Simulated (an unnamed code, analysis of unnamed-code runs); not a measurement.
**monolayer As2S3 with a H adatom (on top): binding, spin and levels**

What does the H adatom (on top) do on monolayer As2S3: height, moment, energy and levels? Model: a cell of 30 host atoms with 1 H put in.

Calculated with the unnamed code; plane-wave PAW DFT, PBEsol; supercells relaxed in a periodic cell with vacuum, the primitive cell and the final single points with the Coulomb interaction cut along the normal.

### 1. The starting structure

The cell holds 31 atoms: 12 As, 18 S and 1 H. Its edges and angles: a = 12.473 Å, b = 11.368 Å, c = 37.000 Å, α = 90.0°, β = 90.0°, γ = 90.0°. It derives from As2S3 (As2S3 monolayer (from P2_1/c)), repeated 3×1×1. Vacuum lies along c. Nearest the centre at fractional (0.618, 0.363, 0.571): H31 at 0.00 Å, S16 at 1.30 Å, As12 at 2.93 Å, As24 at 3.47 Å, As22 at 3.67 Å, S29 at 3.92 Å, S19 at 4.09 Å, S20 at 4.34 Å.

Structure file:

```xyz
31
Lattice="12.4727 0.0755 0.0000 -0.0652 11.3674 0.0000 0.0000 0.0000 37.0000" Properties=species:S:1:pos:R:3
As   -0.0200   -0.0010   17.8492
As    2.0262    5.6953   19.1508
As    2.0086    8.8835   19.1530
As   -0.0375    3.1872   17.8470
S     1.4136    9.7674   17.1670
S     3.5250    4.0963   19.8330
S     3.4885   10.5002   19.8351
S     1.4423    4.8039   17.1649
S     1.3025    1.6012   18.8438
S     3.3487    7.2974   18.1562
As    4.1376    0.0242   17.8492
As    6.1838    5.7205   19.1508
As    6.1662    8.9087   19.1530
As    4.1200    3.2124   17.8470
S     5.5712    9.7925   17.1670
S     7.6826    4.1214   19.8330
S     7.6461   10.5254   19.8351
S     5.5999    4.8291   17.1649
S     5.4601    1.6263   18.8438
S     7.5063    7.3226   18.1562
As    8.2952    0.0494   17.8492
As   10.3414    5.7456   19.1508
As   10.3238    8.9338   19.1530
As    8.2776    3.2375   17.8470
S     9.7288    9.8177   17.1670
S    11.8402    4.1466   19.8330
S    11.8037   10.5505   19.8351
S     9.7575    4.8543   17.1649
S     9.6177    1.6515   18.8438
S    11.6639    7.3478   18.1562
H     7.6871    4.1751   21.1328
```

The cell's shortest repeat is 11.4 Å.

### 2. The perfect sheet

One layer is cut from the bulk crystal and relaxed, atoms and in-plane cell, with the Coulomb interaction cut along the normal so that the layer doesn't feel its images.

cell/input.yaml

```yaml
crystal:
  lattice:
    - [4.256, 0.0, 0.0]
    - [-0.136185, 11.474192, 0.0]
    - [0.0, 0.0, 26.820043]
  atoms:
    - { symbol: As, position: [0.0, 0.0, 0.4791856] }
    - { symbol: As, position: [0.5, 0.5, 0.5208144] }
    - { symbol: As, position: [0.50202, 0.77792, 0.5254315] }
    - { symbol: As, position: [0.00202, 0.27792, 0.4745685] }
    - { symbol: S, position: [0.35463, 0.86318, 0.4540362] }
    - { symbol: S, position: [0.85463, 0.36318, 0.5459638] }
    - { symbol: S, position: [0.85264, 0.91731, 0.5525734] }
    - { symbol: S, position: [0.35264, 0.41731, 0.4474266] }
    - { symbol: S, position: [0.30378, 0.14235, 0.5155474] }
    - { symbol: S, position: [0.80378, 0.64235, 0.4844526] }
  periodic: [true, true, false]
basis:
  ecutwfc: 420
  xc_grid: 2
hamiltonian:
  xc: pbesol
kpoints:
  mp_grid: { grid: [8, 3, 1] }
scf:
  occupations: { method: fermi_dirac, width: 0.02 }
  max_iter: 60
relax:
  f_tol: 0.005
  max_steps: 60
  cell: {}
output:
  forces: true
checkpoint:
  write: "../cell.run"
  compress: false
  write_wavefunctions: false
  write_every: 100000
```

Started as:

```
dft run input.yaml --threads 4 --pin off --max-ram 10362MiB --backend cpu --events-out ev --progress --plain --runs-dir out
```

Numbers of over 12 decimals in the logs are rounded to 6 here.

The program printed:

```text
[... repeated set-up lines and file paths are left out, and long positions are rounded to six places ...]
Warning: crystal.periodic: the lattice vector that does not repeat stood 0.000° off the slab's normal, 26.820 Å along it as the deck builds it. [...]
crystal.periodic: the lattice vector that does not repeat stood 0.000° off the slab's normal, 26.820 Å along it as the deck builds it. [...]
Engine: dft, aarch64-unknown-linux-gnu
Pseudopotentials: kind: paw
Pseudopotential: As, paw, valence charge 15, recommended cutoff 420 eV (normal), As.paw
Pseudopotential: S, paw, valence charge 6, recommended cutoff 420 eV (normal), S.paw
Functional definition: PBEsol
  exchange = pbesol_x
  correlation = pbesol_c
Crystal: 10 atoms, lattice volume = 1437.682 Å³
Basis set: ecut = 420 eV, 28029 PW (Γ), exchange–correlation on 60×160×400 points (8 copies of the dense FFT grid, shifted against one another)
Bands: 58, of which v1, the nominal top of the filled ones, is band 48 counted from 1 (47 counted from 0)
Symmetry: 2 space group operations
Space group: Pc (ITA 7), of the structure as read, at distance tolerance 1.1e-4 Å
k-points: 13 of 24 (time reversal used)
Non-local potential: As, projectors of the file, l = 0: 2, l = 1: 2, l = 2: 3, l = 3: 1
Non-local potential: S, projectors of the file, l = 0: 2, l = 1: 2, l = 2: 2
PAW form: soft (Blöchl's): semilocal exchange-correlation on the pseudo side does not see the compensation charge
PAW frozen core: As, regenerated for the run's functional, and the local potential with it (the file was generated under x = pbe(κ = 0.804, μ = 0.219515), c = pbe(β = 0.066725))
PAW frozen core: S, regenerated for the run's functional, and the local potential with it (the file was generated under x = pbe(κ = 0.804, μ = 0.219515), c = pbe(β = 0.066725))
PAW one-centre angular grid: As, 590 points (default); XC on 64 Gauss nodes
PAW one-centre angular grid: S, 110 points (default); XC on 64 Gauss nodes
Initial density: superposition of atomic densities (neutral atoms: chi_scale 0, normalization atom), corrected by the library's trained network
Initial wavefunctions: pseudopotential atomic-orbital guess
Functional: x = pbesol(κ = 0.804, μ = 0.123457), c = pbesol(β = 0.046)
SCF iter   1: F=—  HF=-24562.451683 eV  |F-HF|=—  |Δ(HF+E_count)|=         —  Δρ=1.88e-3  dr2=1.02e-1  ethr=1.77e-3  ⟨swp⟩=9.8  Hψ=3553  notcnv=0  defer=1
preconditioner: auto → Resta (q_TF=auto, 1.738 Å⁻¹)  ε∞=1.7  [insulator: Δε(μ)=2.032 eV  Ē_g=9.019 eV  σ=0.020 eV  W_gap=1.00  n_scr=128 (ndim 8)  ℏωp=7.3 eV  f_vac=0.800  D(μ)=0.00/eV (n_scr^D=0)  ε∞_Penn≈1.7  vacuum switching on, ρ_ref=5.9e-3 e/Å³]
[...]
basis re-selected at this cell: Δ(F+E_penalty+E_count) = +5.467e-4 eV, ΔP = -0.000 N/m vs the last step (what re-selecting the basis moved, of the pressure what is left beyond the Pulay correction that the steps carried, after the strain that the cell walked [...]
SCF converged after 6 iterations
Free energy (F): -24562.475137 eV
Harris-Foulkes:  -24562.475137 eV  (|F-HF|=2.04e-10)
Internal energy: -24562.475137 eV  (E = F + TS)
E sigma→0 (E₀):  -24562.475137 eV
Fermi energy:    -4.796337 eV
--- Per-component energies (eV) ---
  E_band       = -2290.524786
  E_kinetic    = 1042.063272
  E_local      = -119039.120512  (includes V_loc(G=0)·N_el)
  E_nonlocal   = -2496.852816
  E_hartree    = 59070.383441
  E_xc         = -886.053070
  E_vxc        = -833.338874  (∫ρ·V_xc dr)
  E_paw        = -10675.812492  (= ΣΔE_a)
  E_vpaw       = 895.957658  (= ΣTr[D̂ρ^β])
  E_aug_tail   = 0.000038  (compensation charges beyond the density's cutoff)
  E_ewald      = 48418.679591
  E_core_change = 4.237411  (= ΣΔE_core)
  E_smearing   = -0.000000  (= −TS)
  E_closure    = 0.000000  (closes the sum)
  Σ components = -24562.475137   (vs F -24562.475137, Δ=0.00e0)
--- Forces (eV/Å), atoms counted from 1 ---
  atom   1  As     0.00096020    -0.00109161    -0.00284918
  atom   2  As     0.00096020    -0.00109161     0.00284918
  atom   3  As     0.00059449     0.00209439    -0.00048855
  atom   4  As     0.00059449     0.00209439     0.00048855
  atom   5  S     -0.00154260     0.00138467     0.00066199
  atom   6  S     -0.00154260     0.00138467    -0.00066199
  atom   7  S     -0.00196860    -0.00160590     0.00078690
  atom   8  S     -0.00196860    -0.00160590    -0.00078690
  atom   9  S      0.00195679    -0.00078070     0.00002373
  atom  10  S      0.00195679    -0.00078070    -0.00002373
  max |Σ_I F_I| component: 1.69e-6 eV/Å
--- 2D stress c σ (N/m, compression-positive) ---
       -0.000919      -0.005589       0.000000
       -0.005589       0.000817       0.000000
        0.000000       0.000000      -0.000000
  P = ½ c Tr σ = -0.0001 N/m
--- Relaxed structure (6 steps of the walk, 6 accepted, 1 SCFs on fresh bases) ---
  F+E_penalty+E_count = -24562.47513691 eV   max|allowed force component| = 2.849e-3 eV/Å   (the final SCF, on the basis selected at the relaxed cell)
  cell:  # Å, volume = 1391.4096 Å³
    - [4.157571, 0.025163, 0]
    - [-0.065195, 11.367401, 0]
    - [0, 0, 29.440083]
  atoms:
    - { symbol: As, position: [-0.004801, -7.51901851494055e-5, 0.433396] }
    - { symbol: As, position: [0.495199, 0.499925, 0.477608] }
    - { symbol: As, position: [0.495366, 0.780392, 0.477681] }
    - { symbol: As, position: [-0.004634, 0.280392, 0.433323] }
    - { symbol: S, position: [0.353479, 0.858463, 0.410224] }
    - { symbol: S, position: [0.853479, 0.358463, 0.500781] }
    - { symbol: S, position: [0.853535, 0.921823, 0.500852] }
    - { symbol: S, position: [0.353535, 0.421823, 0.410153] }
    - { symbol: S, position: [0.315492, 0.140157, 0.467180] }
    - { symbol: S, position: [0.815492, 0.640157, 0.443824] }
```

Wall time 2.7 min (4 threads of Arm Neoverse V1, shared host); peak memory 2.4 GiB.

The in-plane vectors went from 4.256 and 11.475 Å, as in the bulk, to 4.158 and 11.368 Å; the layer is 2.67 Å thick between its outer atoms.

### 3. Does the sheet stay flat and symmetric?

The defect-free supercell is relaxed from atoms displaced by 0.08 Å at random. A buckling or a charge-density wave of the sheet itself would otherwise be counted to the defect.

pristine.relax/input.yaml

```yaml
crystal:
  lattice:
    - [12.4727143382, 0.0754895335, 0.0]
    - [-0.0651954262, 11.3674005137, 0.0]
    - [0.0, 0.0, 15.0]
  atoms:
    - { symbol: As, position: [-0.0016003916, -7.51902e-05, 0.4566126364] }
    - { symbol: As, position: [0.1650662751, 0.4999248098, 0.5433873636] }
    - { symbol: As, position: [0.1651218918, 0.7803923834, 0.5435301028] }
    - { symbol: As, position: [-0.0015447749, 0.2803923834, 0.4564698972] }
[... 20 atom lines left out ...]
    - { symbol: S, position: [0.7844929505, 0.8584628652, 0.4111332171] }
    - { symbol: S, position: [0.9511596171, 0.3584628652, 0.5888667829] }
    - { symbol: S, position: [0.9511782152, 0.9218233735, 0.5890061003] }
    - { symbol: S, position: [0.7845115485, 0.4218233735, 0.4109938997] }
    - { symbol: S, position: [0.7718306675, 0.1401565681, 0.5229197723] }
    - { symbol: S, position: [0.9384973341, 0.6401565681, 0.4770802277] }
basis:
  ecutwfc: 420
  xc_grid: 2
hamiltonian:
  xc: pbesol
kpoints:
  mp_grid: { grid: [1, 1, 1] }
scf:
  occupations: { method: fermi_dirac, width: 0.01 }
  max_iter: 60
output:
  forces: true
relax:
  f_tol: 0.015
  max_steps: 100
  random_displacement: { amplitude: 0.08, seed: 1701 }
```

The program printed:

```text
[...]
Crystal: 30 atoms, lattice volume = 2126.809 Å³
Basis set: ecut = 420 eV, 41551 PW (Γ), exchange–correlation on 180×160×216 points (8 copies of the dense FFT grid, shifted against one another)
Bands: 174, of which v1, the nominal top of the filled ones, is band 144 counted from 1 (143 counted from 0)
Symmetry: 1 space group operations
k-points: 1
[...]
SCF iter   1: F=—  HF=-73686.794164 eV  |F-HF|=—  |Δ(HF+E_count)|=         —  Δρ=2.73e-3  dr2=3.08e-1  ethr=1.77e-3  ⟨swp⟩=7.0  Hψ=697  notcnv=0
[...]
SCF iter   8: F=-73686.753036 eV  HF=-73686.753034 eV  |F-HF|=1.19e-6  |Δ(HF+E_count)|=   2.08e-6  Δρ=4.30e-6  dr2=6.01e-7  ethr=1.95e-9  ⟨swp⟩=4.0  Hψ=496  notcnv=0
SCF 1 converged in 8 iterations: F = -73686.753036 eV  dr2 = 6.01e-7
[...]
- { symbol: S, position: [0.283004, 0.923196, 0.588398] }
    - { symbol: S, position: [0.117726, 0.422953, 0.412343] }
    - { symbol: S, position: [0.103090, 0.138186, 0.521873] }
    - { symbol: S, position: [0.270272, 0.638104, 0.478602] }
    - { symbol: As, position: [0.332222, -0.002197, 0.455367] }
    - { symbol: As, position: [0.499299, 0.497156, 0.545515] }
    - { symbol: As, position: [0.498927, 0.779937, 0.545071] }
    - { symbol: As, position: [0.332439, 0.279382, 0.456038] }
    - { symbol: S, position: [0.449141, 0.853619, 0.411885] }
    - { symbol: S, position: [0.617808, 0.353616, 0.587492] }
[...]
- { symbol: As, position: [0.665884, -0.002794, 0.453488] }
    - { symbol: As, position: [0.832567, 0.497470, 0.544165] }
    - { symbol: As, position: [0.832526, 0.779505, 0.543350] }
    - { symbol: As, position: [0.665818, 0.279782, 0.453972] }
[...]
- { symbol: S, position: [0.950084, 0.922869, 0.586854] }
    - { symbol: S, position: [0.784043, 0.423008, 0.410981] }
    - { symbol: S, position: [0.770011, 0.138304, 0.520558] }
    - { symbol: S, position: [0.937069, 0.638246, 0.476856] }
[key lines of the parts left out:]
SCF converged after 3 iterations
Free energy (F): -73687.437113 eV
Fermi energy:    -1.145643 eV
```

Run time: 33 s. Hardware: 4 threads; peak memory 1.6 GiB.

At the zone centre alone the symmetric supercell lies within 1 meV an atom of the primitive cell's dense mesh.

It ends 0.024 eV below the symmetric cell, so the symmetric sheet is kept as the host.

### 4. Band edges against the vacuum level

With the interaction cut along the normal, the potential far from the sheet is the zero of energy, so band edges and defect states of different cells share one scale, as long as a cell has no dipole along the normal.

host/input.yaml

```yaml
crystal:
  lattice:
    - [4.1575714461, 0.0251631778, 0.0]
    - [-0.0651954262, 11.3674005137, 0.0]
    - [0.0, 0.0, 37.0]
  atoms:
    - { symbol: As, position: [-0.0048011747, -7.51902e-05, 0.4824105283] }
    - { symbol: As, position: [0.4951988253, 0.4999248098, 0.5175894717] }
    - { symbol: As, position: [0.4953656754, 0.7803923834, 0.517647339] }
    - { symbol: As, position: [-0.0046343246, 0.2803923834, 0.482352661] }
    - { symbol: S, position: [0.3534788514, 0.8584628652, 0.4639729259] }
    - { symbol: S, position: [0.8534788514, 0.3584628652, 0.5360270741] }
    - { symbol: S, position: [0.8535346456, 0.9218233735, 0.5360835542] }
    - { symbol: S, position: [0.3535346456, 0.4218233735, 0.4639164458] }
    - { symbol: S, position: [0.3154920024, 0.1401565681, 0.5092917996] }
    - { symbol: S, position: [0.8154920024, 0.6401565681, 0.4907082004] }
  periodic: [true, true, false]
basis:
  ecutwfc: 420
  xc_grid: 2
hamiltonian:
  xc: pbesol
kpoints:
  mp_grid: { grid: [3, 1, 1] }
  band_path: { path: [VBM, CBM], npoints: 1 }
scf:
  occupations: { method: fixed }
  max_iter: 60
output:
  forces: true
  eigenvalues: true
  write_potential: true
  volumetric_format: npy
```

The program printed:

```text
[...]
Crystal: 10 atoms, lattice volume = 1748.710 Å³
Basis set: ecut = 420 eV, 34055 PW (Γ), exchange–correlation on 60×160×500 points (8 copies of the dense FFT grid, shifted against one another)
Bands: 58, of which v1, the nominal top of the filled ones, is band 48 counted from 1 (47 counted from 0)
Symmetry: 2 space group operations
[...]
k-points: 2 of 3 (time reversal used)
[...]
SCF iter   1: F=—  HF=-24562.486372 eV  |F-HF|=—  |Δ(HF+E_count)|=         —  Δρ=1.71e-3  dr2=9.56e-2  ethr=1.77e-3  ⟨swp⟩=7.0  Hψ=452  notcnv=0  defer=16
[...]
SCF iter   8: F=-24562.470940 eV  HF=-24562.470940 eV  |F-HF|=4.76e-8  |Δ(HF+E_count)|=   1.66e-8  Δρ=7.54e-7  dr2=1.89e-8  ethr=1.04e-10  ⟨swp⟩=11.5  Hψ=813  notcnv=0
SCF 1 converged in 8 iterations: F = -24562.470940 eV  dr2 = 1.89e-8
[...]
NSCF: frozen V_eff on 20 k-points
[...]
WARN: The output density's exchange-correlation potential varies sharply where the density is thin. Do not read a vacuum level from v_tot or v_xc, or from such a field of the output density. [...]
SCF converged after 8 iterations
Free energy (F): -24562.470940 eV
[...]
Internal energy: -24562.470940 eV  (E = F + TS)
E sigma→0 (E₀):  -24562.470940 eV
Fermi energy:    -5.884444 eV
[...]
--- Forces (eV/Å), atoms counted from 1 ---
  atom   1  As     0.10188815    -0.02494854     0.02286711
  atom   2  As     0.10188815    -0.02494854    -0.02286711
  atom   3  As     0.10102928     0.02701677    -0.02621480
  atom   4  As     0.10102928     0.02701677     0.02621480
  atom   5  S     -0.02160116    -0.03586921     0.00748554
  atom   6  S     -0.02160116    -0.03586921    -0.00748554
  atom   7  S     -0.02236990     0.03550629    -0.00601304
  atom   8  S     -0.02236990     0.03550629     0.00601304
  atom   9  S     -0.15895287    -0.00170278    -0.00825645
  atom  10  S     -0.15895287    -0.00170278     0.00825645
  max |Σ_I F_I| component: 1.30e-5 eV/Å
--- Band table (eV) ---
[...]
```

Wall time 3.6 min (4 threads); peak memory 3.1 GiB; 14 min of CPU time.

The band edges were searched for over the zone, on the density of this mesh. The valence top lies 5.78 eV and the conduction bottom 3.82 eV below the vacuum level: a gap of 1.96 eV.

(Part 1 of 3 ends here.)

[Logs are printed without paths, hosts, clocks, repeated set-up lines and the standing remarks that a program may print on its own settings, such as how far it seeks lower states.]

[Hosts, paths, dates, database ids (printed as entryN), source tags and the programs' standing remarks are cut or masked in the printed files.]

[Maps of the electrostatic potential energy from the unnamed code leave out the sawtooth potential of an applied field or a dipole correction, so their vacuum need not be flat.]
